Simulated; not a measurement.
# V_Li (site 1) (+1) in a 88-atom cell of Li5SbO5 (C2/m), part 3 of 3

One charge state (+1) of a vacancy in Li5SbO5 (C2/m), run in a cell of 88 host atoms with 1 Li taken out.

Plane-wave PAW DFT, PBEsol; relaxation and single points of a defect supercell at fixed charge in a uniform background.

So far: The structure; Relaxing the atoms, PBEsol; Single point.

## 4. A variation

Level of this step: plane-wave PAW DFT, PBEsol; relaxation of a defect supercell at fixed charge, one choice changed.

The first relaxation is repeated from another random start, with a change in its input.

Input file qp1_M2.try0/input.yaml:

```yaml
crystal:
  lattice:
    - [4.83626049, -2.01428815, -0.002135]
    - [4.83626049, 2.01428815, -0.002135]
    - [-1.88092547, 0.0, 5.48682516]
  atoms:
    - { symbol: Li, position: [0.28832333, 0.28832333, 0.65709259] }
    - { symbol: Li, position: [0.0, 0.0, 0.5] }
    - { symbol: Li, position: [0.6885477, 0.6885477, 0.86002782] }
    - { symbol: Li, position: [0.3114523, 0.3114523, 0.13997218] }
    - { symbol: Li, position: [0.71167667, 0.71167667, 0.34290741] }
    - { symbol: Sb, position: [0.0, 0.0, 0.0] }
    - { symbol: O, position: [0.14502679, 0.14502679, 0.82576217] }
    - { symbol: O, position: [0.5, 0.5, 0.0] }
    - { symbol: O, position: [0.84208943, 0.84208943, 0.68146151] }
    - { symbol: O, position: [0.15791057, 0.15791057, 0.31853849] }
    - { symbol: O, position: [0.85497321, 0.85497321, 0.17423783] }
  supercell: [2, 2, 2]
  defects: [{ vacancy: 80 }]
total_charge: 1
basis:
  ecutwfc: 420
  xc_grid: 2
hamiltonian:
  xc: pbesol
kpoints:
  mp_grid: { grid: [1, 1, 1], shift: [0.25, 0.25, 0.25] }
magnetization:
  spin_polarized: true
  initial_magnetization: 2
  spin_locking: { lock_magnetization: hard }
scf:
  occupations: { method: fermi_dirac, width: 0.3 }
  max_iter: 80
output:
  forces: true
  charged_corrections:
    epsilon: [3.28, 3.42, 3.24]
    static_epsilon: [[14.06, 0.0, 0.71], [0.0, 11.71, 0.0], [0.71, 0.0, 10.3]]
    defect_position: [0.655726, 0.655726, 0.569986]
relax:
  f_tol: 0.02
  max_steps: 40
  random_displacement: { amplitude: 0.05, seed: 3515 }
```

Started as:

```
$ dft run input.yaml --threads 4 --pin off --max-ram 7536MiB --backend cpu --events-out ev --progress --plain --runs-dir out
```

Numbers of over 12 decimals in the logs are rounded to 6 here.

The log of the run:

```text
[...]
band count auto-derived: 348 (N_el = 476.0; filled up to band 239; 326 by the electrons, moments and atoms)
[...]
Crystal: 87 atoms, lattice volume = 855.080 Å³
Basis set: ecut = 420 eV, 16739 PW (Γ), exchange–correlation on 144×144×160 points (8 copies of the dense FFT grid, shifted against one another)
Bands: 348, of which v1, the nominal top of the filled ones, is band 238 counted from 1 (237 counted from 0)
Symmetry: 1 space group operations
k-points: 1
[...]
Starting moments: Σ|m| = 2 μB on 87 of 87 sites
[...]
SCF iter   1: F=—  HF=-81700.615479 eV  |F-HF|=—  |Δ(HF+E_count)|=         —  Δρ=4.31e-2 (↑3.89e-2 ↓4.31e-2)  dr2=6.48e1  dr2_m=4.81e-1  M=2.000 μB ∫|m|=2.020 μB  β_m=0.30  ethr=3.10e-3  ⟨swp⟩=8.0  Hψ=3434  notcnv=0  defer=36
[...]
SCF iter  16: F=-81682.361516 eV  HF=-81682.361516 eV  |F-HF|=1.54e-8  |Δ(HF+E_count)|=   8.17e-7  Δρ=4.28e-6 (↑2.82e-6 ↓4.28e-6)  dr2=3.77e-7  dr2_m=2.40e-8  M=2.000 μB ∫|m|=2.115 μB  ethr=2.90e-10  ⟨swp⟩=2.5  Hψ=1147  notcnv=0
SCF 1 converged in 16 iterations: F = -81682.361516 eV  dr2 = 3.77e-7
[...]
relax step   1: F+E_penalty+E_count = -81682.36151617 eV  Δ(F+E_penalty+E_count) = +0.000e0 eV  max|allowed force component| = 2.420e0 eV/Å  Δτ_max = 0.0000 Å  (16 SCF iters, dr2 threshold 1.00e-5 eV, accepted)
[...]
[... 2 atoms left out ...]
  atom  47  Li    -0.00260429     0.00067764    -0.00041803
  [... 12 atoms left out ...]
  atom  60  Li     0.00009935     0.00567488    -0.00065164
  [... 5 atoms left out ...]
  atom  66  O     -0.00135161    -0.00296561     0.00891932
  atom  67  Li    -0.00760952    -0.00032361    -0.00953664
  [... 5 atoms left out ...]
  atom  73  O     -0.00527447    -0.00097739    -0.00300176
  [... 10 atoms left out ...]
  atom  84  O     -0.00136207     0.00266603     0.00282796
  [... 1 atom left out ...]
  atom  86  O      0.00172285     0.00328667    -0.00015946
  [... 1 atom left out ...]
  max |Σ_I F_I| component: 4.19e-5 eV/Å
[...]
--- Band table (eV) ---
[...]
--- Relaxed structure (18 steps of the walk, 18 accepted, 0 SCFs on fresh bases) ---
  F+E_penalty+E_count = -81684.00007679 eV   max|allowed force component| = 1.834e-2 eV/Å
  atoms:
    - { symbol: Li, position: [0.144457, 0.146488, 0.331517] }
    - { symbol: Li, position: [-0.003018, 0.004003, 0.250302] }
[...]
- { symbol: Li, position: [0.354091, 0.837419, 0.433972] }
[...]
- { symbol: Li, position: [0.368091, 0.851154, 0.671182] }
[...]
- { symbol: O, position: [0.409945, 0.948829, 0.587804] }
[...]
- { symbol: Li, position: [0.837823, 0.355324, 0.435654] }
    [... 12 atoms left out ...]
    - { symbol: Li, position: [0.841975, 0.371833, 0.666982] }
    [... 5 atoms left out ...]
    - { symbol: O, position: [0.948264, 0.410506, 0.588291] }
    - { symbol: Li, position: [0.642793, 0.643289, 0.332309] }
    [... 5 atoms left out ...]
    - { symbol: O, position: [0.569695, 0.567126, 0.406733] }
    [... 10 atoms left out ...]
    - { symbol: O, position: [0.758924, 0.760008, 0.502932] }
    [... 1 atom left out ...]
    - { symbol: O, position: [0.564155, 0.581738, 0.663584] }
    [... 1 atom left out ...]
[key lines of the parts left out:]
SCF converged after 10 iterations
Magnetization: 2.0000 μB (239.0000 up, 237.0000 down)
Free energy (F): -81684.000077 eV
Fermi energy:    5.297191 (↑ 6.849924, ↓ 5.297191) eV
```

Run time: 10 min. Hardware: 4 threads of Arm Neoverse V1, shared host; peak memory 3.2 GiB.

The run converged with other settings, drawn as a test and not checked for convergence; the results below rest on the first set.

What was changed: wide smearing.

Its energy stands 1.565 eV below that of the sound run, in free energy, which holds the smearing's entropy term.

From the caveats of place-levels on the PBEsol run of this state at a 2×2×2 shifted mesh, each cut to its opening words:

- charge +1 (2 μB): it parts from the run at its places by a charge that spreads by about 3.1 Å along one vector (1.3 Å or more is wide), by its potential at epsilon [3.28, 3.42, [...]
- charge +1 (2 μB): a band-filling correction moves a carrier to the host's band edge, which changes its energy by -0.202 eV
- charge +1 (2 μB): its displacements don't fall off away from the defect: farther atoms stand 0.048 Å off the host's places

## 5. Results

```
charge                                                                 : +1
total moment                                                           : 2.00 μB, locked in the input
energy gained in the first finished relaxation of this state as set up : 1.20 eV, from the randomly displaced start
largest displacement from the ideal sites                              : 0.18 Å
atoms nearest to the centre                                            : O 2.09, O 2.20, O 2.20, O 2.21, O 2.39, Li 2.55, Li 2.56, Li 2.57 Å
states at the filling edge                                             : filled in part
largest moment in an atom's sphere                                     : 0.14 μB on O86
```

In words: At charge +1 the cell relaxes by 1.20 eV from its start (a figure that depends in part on that start) in its first finished relaxation; after the last one (PBEsol) atoms stand up to 0.18 Å from the ideal sites. place-levels (PBEsol) holds charge +1 at 2 μB (lowest) and 0 μB (0.02 eV over the lowest), and puts (+1/0) at 0.00 eV (with band filling) above the valence top, with a gap of 3.13 eV. The energy fell by 1.200 eV from the randomly displaced start; against the sites as typed, O84 ends farthest off, by 0.18 Å, once the mean shift is taken out. Against a neutral run at the same places, place-levels reads the difference in charge as wide (3.06 Å where it is widest against the cell, wide from 1.28 Å); the carrier so read can be that of either run. Under PBEsol at a 2×2×2 shifted mesh, some levels at the filling edge are filled in part, under a smearing of 0.01 eV. Under PBEsol at a 2×2×2 shifted mesh, the place-levels run that reads this state adds a band-filling term of -0.20 eV, which it does where it finds carriers beyond a band edge of the host. Under PBEsol the spin or a carrier reads as spread out; as far as it is, those hyperfine couplings shrink as the cell grows and aren't those of a centre alone. Limits: the images are only 8.1 Å apart; PBEsol makes the gap too small and tends to spread out bound carriers; spin–orbit coupling, which can matter with heavy atoms, is left out; force components of up to 0.10 eV/Å remain in a run at the final settings.

[Logs are printed without paths, hosts, clocks, repeated set-up lines and the standing remarks that a program may print on its own settings, such as how far it seeks lower states.]

[Hosts, paths, dates, database ids (printed as entryN), source tags and the programs' standing remarks are cut or masked in the printed files.]

[A defect's name tells the site on which it was built; relaxed atoms can leave that site.]

[For some hosts the program warned that the k-mesh of the response run may be too coarse for force constants and the static dielectric constant; such warnings are not shown here.]
